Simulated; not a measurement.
# SnO2 (P4_2/mnm): H_O, q = +1, part 2 of 2

Wanted: the geometry of H_O at charge +1 in SnO2 (P4_2/mnm), and the states that it brings. We take a cell of 72 host atoms with 1 O taken out and 1 H put in.

Plane-wave PAW DFT, PBEsol and r2SCAN; relaxation and single points of a defect supercell at fixed charge in a uniform background.

So far: The structure; Relaxing the atoms, PBEsol.

## Step 3: Levels and charges at this geometry

Level of this step: plane-wave PAW DFT, PBEsol; single point of a charged defect supercell on the structure relaxed with PBEsol; PAW set soft_1.

Defect states can disperse in a cell of this size, so the energy is taken again at a 2×2×2 shifted mesh, on the relaxed structure. This run also reports how far each state near the gap is spread.

The sampling is now a 2×2×2 shifted mesh.

qp1.point/input.yaml

```yaml
crystal:
  checkpoint: "../qp1.relax.run"
  host: checkpoint
total_charge: 1
basis:
  ecutwfc: 420
  xc_grid: 2
hamiltonian:
  xc: pbesol
  pseudopotentials: { kind: paw, paw: { folder: soft_1 }, xc_functional: pbe }
kpoints:
  mp_grid: { grid: [2, 2, 2], shift: [0.5, 0.5, 0.5] }
scf:
  occupations: { method: fermi_dirac, width: 0.01 }
  max_iter: 60
output:
  forces: true
  eigenvalues: true
  charged_corrections:
    epsilon: [4.6, 4.6, 4.91]
    static_epsilon: [13.48, 13.48, 10.41]
    defect_position: [0.403126, 0.59683, 0.5]
  eigenstates: { localisation: true }
  populations: true
  band_densities: [{ bands: [v1, v1] }, { bands: [c1, c1] }]
  write_density: true
  write_potential: true
  volumetric_format: npy
checkpoint:
  read: "../qp1.relax.run"
  write: "../qp1.point.run"
  compress: false
  write_wavefunctions: false
  write_every: 100000
```

On the command line:

```sh
> dft run input.yaml --threads 4 --pin off --max-ram 15073MiB --backend cpu --events-out ev --progress --plain --runs-dir out
```

Numbers of over 12 decimals in the logs are rounded to 6 here.

The program printed:

```text
[...]
crystal.checkpoint: the structure is that of <dir>, a `relax` run, at its step 6: its result, under pbesol at a charge of 1 e; 72 atoms read, 0 with a starting moment; crystal.structure_sha256 for this input is
[...]
Crystal: 72 atoms, lattice volume = 876.309 Å³
Basis set: ecut = 420 eV, 17113 PW (Γ), exchange–correlation on 128×128×144 points (8 copies of the dense FFT grid, shifted against one another)
Bands: 381, of which v1, the nominal top of the filled ones, is band 309 counted from 1 (308 counted from 0)
Symmetry: 1 space group operations
[...]
k-points: 4 of 8 (time reversal used)
[...]
Stability of the state it starts from, as read at its close in the unpolarized treatment: not read negative (Ritz values of 1 − χ₀K, real part plus size of imaginary part, from 1.1 to 1.6, by its mixing steps under no symmetry)
[...]
iter 1 solved again at ethr=1.65e-7 eV; its pass at ethr=3.10e-3 eV (dr2=1.02e-3 eV) is discarded
[...]
SCF iter   6: F=-169183.263310 eV  HF=-169183.263310 eV  |F-HF|=1.66e-8  |Δ(HF+E_count)|=   4.69e-9  Δρ=2.75e-6  dr2=5.08e-8  ethr=1.62e-11  ⟨swp⟩=12.8  Hψ=10317  notcnv=0
SCF 1 converged in 6 iterations: F = -169183.263310 eV  dr2 = 5.08e-8
[...]
SCF converged after 6 iterations
Free energy (F): -169183.263310 eV
[...]
Internal energy: -169183.263310 eV  (E = F + TS)
E sigma→0 (E₀):  -169183.263310 eV
Fermi energy:    10.002734 eV
[...]
--- Forces (eV/Å), atoms counted from 1 ---
  atom   1  Sn    -0.00214546    -0.00270655    -0.01147670
  atom   2  Sn     0.00048300    -0.00071050     0.00006952
  [... 22 atoms left out ...]
  atom  25  Sn     0.00280504    -0.00317732     0.00006306
  [... 1 atom left out ...]
  atom  27  O      0.00170334    -0.00622903    -0.00598413
  atom  28  H      0.00064137    -0.00065449     0.00055344
  [... 1 atom left out ...]
  atom  30  O     -0.00224407     0.00690172    -0.00584729
  [... 2 atoms left out ...]
  atom  33  O     -0.00708451     0.00166408     0.00651665
  [... 2 atoms left out ...]
  atom  36  O      0.00894235    -0.00208629     0.00515267
  [... 10 atoms left out ...]
  atom  47  O      0.00828877    -0.01014690    -0.00049486
  [... 14 atoms left out ...]
  atom  62  Sn     0.00914464     0.00472826    -0.00125218
  [... 5 atoms left out ...]
  atom  68  Sn    -0.00517515    -0.00703906     0.00274000
  atom  69  O     -0.00627656     0.00490990    -0.00265926
  [... 3 atoms left out ...]
  max |Σ_I F_I| component: 1.05e-5 eV/Å
[...]
F Makov-Payne    = n/a  (the rows are of the electrons' constant alone; dft place-levels tells what screens the charge)
[...]
--- Band table (eV) ---
[...]
[... further k-points left out ...]
--- Löwdin populations: 72 sites ---
  site symbol       q [e]
     0     Sn     12.2765
     1     Sn     12.2730
  [... 22 atoms left out ...]
    24     Sn     12.3354
  [... 1 atom left out ...]
    26      O      6.7818
    27      H      1.2260
  [... 1 atom left out ...]
    29      O      6.7816
  [... 2 atoms left out ...]
    32      O      6.7816
  [... 2 atoms left out ...]
    35      O      6.7818
  [... 10 atoms left out ...]
    46      O      6.7766
  [... 14 atoms left out ...]
    61     Sn     12.3423
  [... 5 atoms left out ...]
    67     Sn     12.3419
    68      O      6.7863
  [... 3 atoms left out ...]
  spilling = 0.004817 (of n_electrons = 618.000000)
--- Band densities, each state counted as filled ---
  window                                       electrons  max residual (eV)  cut levels
  bands: [v1, v1]                               2.000000             3.5e-9           0
  bands: [c1, c1]                               2.000000             1.9e-4           0
```

Run time: 2.1 min. Hardware: 4 threads of Arm Neoverse V1, shared host; peak memory 5.6 GiB; 8.1 min of CPU time.

Reading the cycles: dr2 is the Hartree energy of the density residual (eV), the measure of convergence; HF is the Harris–Foulkes estimate of the energy, which meets the free energy F at convergence.

Under PBEsol at a 2×2×2 shifted mesh the largest force component on this structure is 0.02 eV/Å.

States next to the filling edge at the first k-point, on the run's own zero (eigenstates.tsv). The participation number counts the atoms that a state is spread over, of 72; bands count from 0.

```
spin  band  energy (eV)  occupation  participation  largest share on  share
both   303        8.449        2.00           33.1               O64   0.06
both   304        8.476        2.00           31.4               O11   0.06
both   305        8.532        2.00           27.6               O60   0.09
both   306        8.539        2.00           27.7               O39   0.08
both   307        8.567        2.00           38.3               O17   0.05
both   308        8.870        2.00           45.0               O16   0.03
both   309       11.205        0.00           69.6               H28   0.02
both   310       11.970        0.00           24.1              Sn25   0.13
both   311       12.211        0.00           20.6              Sn68   0.11
both   312       12.808        0.00           63.0              Sn62   0.03
both   313       13.001        0.00           64.6               Sn2   0.03
```

Under PBEsol at the first k-point of a 2×2×2 shifted mesh, the highest filled state is spread over 45 of 72 atoms, and the lowest empty one, 2.33 eV above it, is spread over 70 of 72 atoms.

Valence electrons by atom (Löwdin), nearest atoms first, with the excess over far atoms of the same element, which can also hold differences between inequivalent host sites (the log counts sites from 0):

```
atom  distance from the centre (Å)  electrons  excess
 H28                          0.03      1.226       -
Sn68                          2.13     12.342   0.069
Sn62                          2.14     12.342   0.069
Sn25                          2.16     12.335   0.062
 O47                          2.58      6.777  -0.012
 O33                          2.86      6.782  -0.007
 O36                          2.86      6.782  -0.007
 O30                          2.86      6.782  -0.007
```

Smooth density of the highest filled band in the ab plane at fractional z = 0.500, through the centre, with atoms of Sn and O and H within 0.45 Å of it.

Values in units of 1e-2 Å⁻³, 13 rows by 16 columns, each cell a mean:
```
0.1 1.1 1.2 0.1 0.0 0.1 0.1 0.0 0.2 2.1 3.3 0.3 0.0 0.0 0.1 0.0
0.6 2.1 0.4 0.1 0.0 0.0 0.0 0.1 1.3 5.0 1.3 0.2 0.0 0.0 0.0 0.0
0.1 0.2 0.0 0.0 0.0 0.0 0.0 0.0 0.2 0.4 0.1 0.0 0.0 0.0 0.0 0.0
0.0 0.0 0.0 0.0 0.0 0.0 0.0 0.0 0.0 0.0 0.0 0.0 0.0 0.0 0.2 0.2
0.2 0.0 0.0 0.0 0.0 0.0 0.1 0.1 0.0 0.0 0.0 0.0 0.0 0.2 2.6 2.5
0.1 0.0 0.0 0.0 0.0 0.0 0.2 0.1 0.0 0.0 0.0 0.0 0.1 1.5 4.4 0.9
0.0 0.7 0.8 0.1 0.0 0.0 0.0 0.0 0.0 0.3 0.4 0.1 0.0 0.2 0.4 0.0
0.9 4.8 3.2 0.2 0.0 0.0 0.0 0.0 0.5 2.1 1.2 0.1 0.0 0.0 0.0 0.1
0.9 2.7 0.1 0.0 0.0 0.0 0.0 0.0 0.3 0.8 0.0 0.0 0.0 0.0 0.0 0.1
0.1 0.1 0.0 0.0 0.0 0.0 0.0 0.0 0.0 0.0 0.0 0.0 0.0 0.0 0.0 0.0
0.1 0.0 0.0 0.0 0.0 0.0 0.7 0.7 0.1 0.0 0.0 0.0 0.0 0.0 0.7 0.7
0.2 0.0 0.0 0.0 0.1 1.2 4.6 2.5 0.2 0.0 0.0 0.0 0.1 1.1 4.3 2.3
0.0 0.0 0.1 0.0 0.1 1.0 2.0 0.1 0.0 0.1 0.2 0.1 0.1 0.8 1.8 0.1
```
Columns run along a (9.5 Å), rows up along b (9.5 Å). Atoms in or near the plane, at fractional coordinates: Sn at (0.25, 0.25), O at (0.40, 0.10), O at (0.10, 0.40), Sn at (0.24, 0.76), H at (0.41, 0.59), O at (0.09, 0.91), Sn at (0.75, 0.25), O at (0.90, 0.10), O at (0.59, 0.41), Sn at (0.75, 0.75), O at (0.90, 0.60), O at (0.60, 0.90).

Smooth density of the lowest empty band in the ab plane at fractional z = 0.500, through the centre, with atoms of Sn and O and H within 0.45 Å of it.

Values in units of 1e-2 Å⁻³, 13 rows by 16 columns, each cell a mean:
```
 0.2  1.5  0.4  0.0  0.1  0.0  0.1  0.1  0.2  1.7  0.5  0.0  0.0  0.0  0.1  0.1
 0.3  1.6  0.4  0.3  0.4  0.2  0.1  0.0  0.3  1.6  0.7  0.2  0.3  0.2  0.1  0.0
 0.0  0.1  0.3  0.3  0.3  0.5  0.2  0.0  0.0  0.1  0.3  0.3  0.2  0.5  0.2  0.0
 0.0  0.1  0.5  0.3  0.2  0.7  0.4  0.1  0.0  0.1  0.4  0.2  0.0  0.4  0.2  0.0
 0.0  0.1  0.2  0.4  0.6  0.9  1.9  0.7  0.1  0.1  0.2  0.4  0.4  0.2  1.0  0.4
 0.1  0.1  0.1  0.1  0.2  0.7  2.7  1.1  0.2  0.1  0.1  0.1  0.1  0.2  2.0  0.7
 0.1  0.3  0.1  0.0  0.0  0.1  0.3  0.2  0.1  0.1  0.1  0.0  0.0  0.0  0.1  0.1
 0.4  2.8  0.7  0.1  0.1  0.1  0.1  0.1  0.2  2.2  1.0  0.1  0.1  0.1  0.1  0.1
 0.1  0.6  0.3  0.4  0.5  0.4  0.1  0.0  0.1  0.6  0.2  0.3  0.5  0.4  0.1  0.0
 0.0  0.1  0.4  0.1 -0.1  0.5  0.2  0.0  0.0  0.1  0.4  0.1 -0.1  0.5  0.2  0.0
 0.0  0.1  0.4  0.4  0.4  0.3  0.1  0.1  0.0  0.1  0.4  0.4  0.4  0.3  0.2  0.1
 0.0  0.1  0.1  0.2  0.2  0.3  2.1  0.9  0.0  0.1  0.1  0.2  0.2  0.3  2.4  1.0
 0.1  0.1  0.0  0.0  0.0  0.1  0.6  0.2  0.1  0.1  0.0  0.0  0.0  0.1  0.7  0.3
```
Columns run along a (9.5 Å), rows up along b (9.5 Å). Atoms in or near the plane, at fractional coordinates: Sn at (0.25, 0.25), O at (0.40, 0.10), O at (0.10, 0.40), Sn at (0.24, 0.76), H at (0.41, 0.59), O at (0.09, 0.91), Sn at (0.75, 0.25), O at (0.90, 0.10), O at (0.59, 0.41), Sn at (0.75, 0.75), O at (0.90, 0.60), O at (0.60, 0.90).

Valence density in the ab plane at fractional z = 0.500, through the centre, with atoms of Sn and O and H within 0.45 Å of it. It is the smooth field of the valence electrons, not physical close to the nuclei.

Ten even steps from '0' (0 e/Å³) to '9' (11 e/Å³), each cell a mean:
```
001100000000000110000000000
025410000000001353000000000
025410000000001453000000000
001100000000000111000000000
000002541000000000034300000
000015983000000000169720000
000003652000000000147510000
000000110000000000011100000
000000000000000000000002330
000000000001000000000003641
000000000000000000000001320
000000000000000000000000000
001100000000000110000000000
024410000000001453000000000
025510000000001453000000000
001100000000000111000000000
000001331000000000024300000
000004994000000000169720000
000003773000000000157510000
000000120000000000012100000
000000000133100000000002320
000000000156200000000003641
000000000123100000000001320
000000000000000000000000000
```
Columns run along a (9.5 Å), rows up along b (9.5 Å). Atoms in or near the plane, at fractional coordinates: Sn at (0.25, 0.25), O at (0.40, 0.10), O at (0.10, 0.40), Sn at (0.24, 0.76), H at (0.41, 0.59), O at (0.09, 0.91), Sn at (0.75, 0.25), O at (0.90, 0.10), O at (0.59, 0.41), Sn at (0.75, 0.75), O at (0.90, 0.60), O at (0.60, 0.90).

## Step 4: Single point, r2SCAN

r2SCAN on the same structure is run to see how far the result rests on the functional, though not on the errors that semilocal functionals share; the sampling changes too, to one point at (¼, ¼, ¼), so differences hold both changes. This run also reports how far each state near the gap is spread.

The sampling is now one point at (¼, ¼, ¼).

qp1.r2scan/input.yaml

```yaml
crystal:
  checkpoint: "../qp1.relax.run"
  host: checkpoint
total_charge: 1
basis:
  ecutwfc: 500
  xc_grid: 2
hamiltonian:
  xc: r2scan
  pseudopotentials: { kind: paw, paw: { folder: soft_1 } }
kpoints:
  mp_grid: { grid: [1, 1, 1], shift: [0.25, 0.25, 0.25] }
scf:
  occupations: { method: fermi_dirac, width: 0.01 }
  max_iter: 60
output:
  forces: true
  eigenvalues: true
  charged_corrections:
    epsilon: [4.6, 4.6, 4.91]
    static_epsilon: [13.48, 13.48, 10.41]
    defect_position: [0.403126, 0.59683, 0.5]
  eigenstates: { localisation: true }
  populations: true
  band_densities: [{ bands: [v1, v1] }, { bands: [c1, c1] }]
  write_density: true
  write_potential: true
  volumetric_format: npy
checkpoint:
  write: "../qp1.r2scan.run"
  compress: false
  write_wavefunctions: false
  write_every: 100000
```

The program printed:

```text
[...]
Crystal: 72 atoms, lattice volume = 876.309 Å³
Basis set: ecut = 500 eV, 22255 PW (Γ), exchange–correlation on 144×144×144 points (8 copies of the dense FFT grid, shifted against one another)
Bands: 381, of which v1, the nominal top of the filled ones, is band 309 counted from 1 (308 counted from 0)
Symmetry: 1 space group operations
[...]
k-points: 1
[...]
SCF iter   1: F=—  HF=-171691.387881 eV  |F-HF|=—  |Δ(HF+E_count)|=         —  Δρ=8.39e-2  dr2=4.89e1  dr2_τ=5.82e0  ethr=3.10e-3  ⟨swp⟩=5.0  Hψ=1361  notcnv=0  defer=49
[...]
SCF iter  10: F=-171687.488891 eV  HF=-171687.488891 eV  |F-HF|=3.49e-10  |Δ(HF+E_count)|=   1.13e-7  Δρ=1.66e-6  dr2=1.75e-8  dr2_τ=2.06e-9  ethr=1.62e-11  ⟨swp⟩=21.0  Hψ=3650  notcnv=0
SCF 1 converged in 10 iterations: F = -171687.488891 eV  dr2 = 1.75e-8
[...]
SCF converged after 10 iterations
[...]
atom  69  O     -0.02720977    -0.04673062    -0.00403571
  [... 3 atoms left out ...]
  max |Σ_I F_I| component: 1.02e-3 eV/Å
[...]
--- Band table (eV) ---
[...]
--- Löwdin populations: 72 sites ---
  site symbol       q [e]
     0     Sn     12.1408
     1     Sn     12.1371
  [... 22 atoms left out ...]
    24     Sn     12.1994
  [... 1 atom left out ...]
    26      O      6.8485
    27      H      1.2790
  [... 1 atom left out ...]
    29      O      6.8474
  [... 2 atoms left out ...]
    32      O      6.8474
  [... 2 atoms left out ...]
    35      O      6.8485
  [... 10 atoms left out ...]
    46      O      6.8420
  [... 14 atoms left out ...]
    61     Sn     12.2043
  [... 5 atoms left out ...]
    67     Sn     12.2040
    68      O      6.8532
  [... 3 atoms left out ...]
  spilling = 0.004951 (of n_electrons = 618.000000)
--- Band densities, each state counted as filled ---
  window                                       electrons  max residual (eV)  cut levels
  bands: [v1, v1]                               2.000000            7.5e-10           0
  bands: [c1, c1]                               2.000000             1.5e-4           0
[key lines of the parts left out:]
Free energy (F): -171687.488891 eV
Fermi energy:    10.087532 eV
```

Run time: 57 s. Hardware: 4 threads; peak memory 2.5 GiB.

Under r2SCAN at one point at (¼, ¼, ¼) the largest force component on this structure is 0.06 eV/Å.

Under r2SCAN at one point at (¼, ¼, ¼), the highest filled state is spread over 45 of 72 atoms, and the lowest empty one, 3.04 eV above it, is spread over 69 of 72 atoms.

Smooth density of the highest filled band in the ab plane at fractional z = 0.500, through the centre, with atoms of Sn and O and H within 0.45 Å of it.

Values in Å⁻³, 13 rows by 16 columns, each cell a mean:
```
0.001 0.009 0.011 0.001 0.000 0.001 0.001 0.000 0.002 0.022 0.034 0.003 0.000 0.000 0.001 0.000
0.005 0.019 0.004 0.001 0.000 0.000 0.000 0.001 0.014 0.052 0.013 0.002 0.000 0.000 0.000 0.000
0.001 0.002 0.000 0.000 0.000 0.000 0.000 0.000 0.002 0.005 0.001 0.000 0.000 0.000 0.000 0.000
0.000 0.000 0.000 0.000 0.000 0.000 0.000 0.000 0.000 0.000 0.000 0.000 0.000 0.000 0.002 0.002
0.002 0.000 0.000 0.000 0.000 0.001 0.002 0.001 0.000 0.000 0.000 0.000 0.000 0.003 0.027 0.027
0.001 0.000 0.000 0.000 0.000 0.001 0.003 0.002 0.000 0.000 0.000 0.000 0.001 0.016 0.047 0.009
0.000 0.007 0.009 0.001 0.000 0.000 0.000 0.000 0.000 0.004 0.004 0.000 0.000 0.002 0.004 0.000
0.010 0.050 0.033 0.003 0.000 0.000 0.000 0.000 0.005 0.021 0.012 0.001 0.000 0.000 0.000 0.001
0.010 0.028 0.002 0.000 0.000 0.000 0.000 0.000 0.003 0.008 0.000 0.000 0.000 0.000 0.000 0.001
0.001 0.001 0.000 0.000 0.000 0.000 0.000 0.000 0.000 0.000 0.000 0.000 0.000 0.000 0.000 0.000
0.001 0.000 0.000 0.000 0.000 0.000 0.008 0.008 0.001 0.000 0.000 0.000 0.000 0.000 0.009 0.009
0.002 0.000 0.000 0.000 0.001 0.012 0.050 0.026 0.002 0.000 0.000 0.000 0.001 0.013 0.051 0.027
0.000 0.000 0.001 0.000 0.001 0.011 0.022 0.001 0.000 0.001 0.002 0.001 0.001 0.010 0.021 0.001
```
Columns run along a (9.5 Å), rows up along b (9.5 Å). Atoms in or near the plane, at fractional coordinates: Sn at (0.25, 0.25), O at (0.40, 0.10), O at (0.10, 0.40), Sn at (0.24, 0.76), H at (0.41, 0.59), O at (0.09, 0.91), Sn at (0.75, 0.25), O at (0.90, 0.10), O at (0.59, 0.41), Sn at (0.75, 0.75), O at (0.90, 0.60), O at (0.60, 0.90).

## Step 5: What came out

| Property | Result |
| --- | --- |
| charge | +1 |
| total moment | none, the run has no spin polarisation |
| energy gained in the first finished relaxation of this state as set up | 1.84 eV, from the randomly displaced start |
| largest displacement from the ideal sites (PBEsol) | 0.10 Å |
| neighbours of H28 (PBEsol) | Sn 2.12, Sn 2.12, Sn 2.19, O 2.55, O 2.87, O 2.87, O 2.88, O 2.88, O 2.88, O 2.88, O 2.88, O 2.88 Å |
| move of H28 off its site | 0.02 Å |
| highest filled state at the first k-point (PBEsol, 2×2×2 shifted mesh) | spread over 45 of 72 atoms |
| lowest empty state at the first k-point (PBEsol, 2×2×2 shifted mesh) | 2.33 eV above it, spread over 70 of 72 atoms |
| highest filled state at the first k-point (r2SCAN, one point at (¼, ¼, ¼)) | spread over 45 of 72 atoms |
| lowest empty state at the first k-point (r2SCAN, one point at (¼, ¼, ¼)) | 3.04 eV above it, spread over 69 of 72 atoms |

**Reading.** At charge +1 the cell relaxes by 1.84 eV from its start (a figure that depends in part on that start) in its first finished relaxation; after the last one (PBEsol) atoms stand up to 0.10 Å from the ideal sites; at the first k-point (PBEsol, 2×2×2 shifted mesh) the highest filled state is spread over 45 of 72 atoms and the lowest empty one lies 2.33 eV above it. The energy fell by 1.843 eV from the randomly displaced start; against the sites as typed, Sn25 ends farthest off, by 0.10 Å, once the mean shift is taken out. Limits (PBEsol results): PBEsol makes the gap too small and tends to spread out bound carriers; spin–orbit coupling, which can matter with heavy atoms, is left out.

[Logs are printed without paths, hosts, clocks, repeated set-up lines and the standing remarks that a program may print on its own settings, such as how far it seeks lower states.]

[Hosts, paths, dates, database ids (printed as entryN), source tags and the programs' standing remarks are cut or masked in the printed files.]

[A defect's name tells the site on which it was built; relaxed atoms can leave that site.]

[For some hosts the program warned that the k-mesh of the response run may be too coarse for force constants and the static dielectric constant; such warnings are not shown here.]
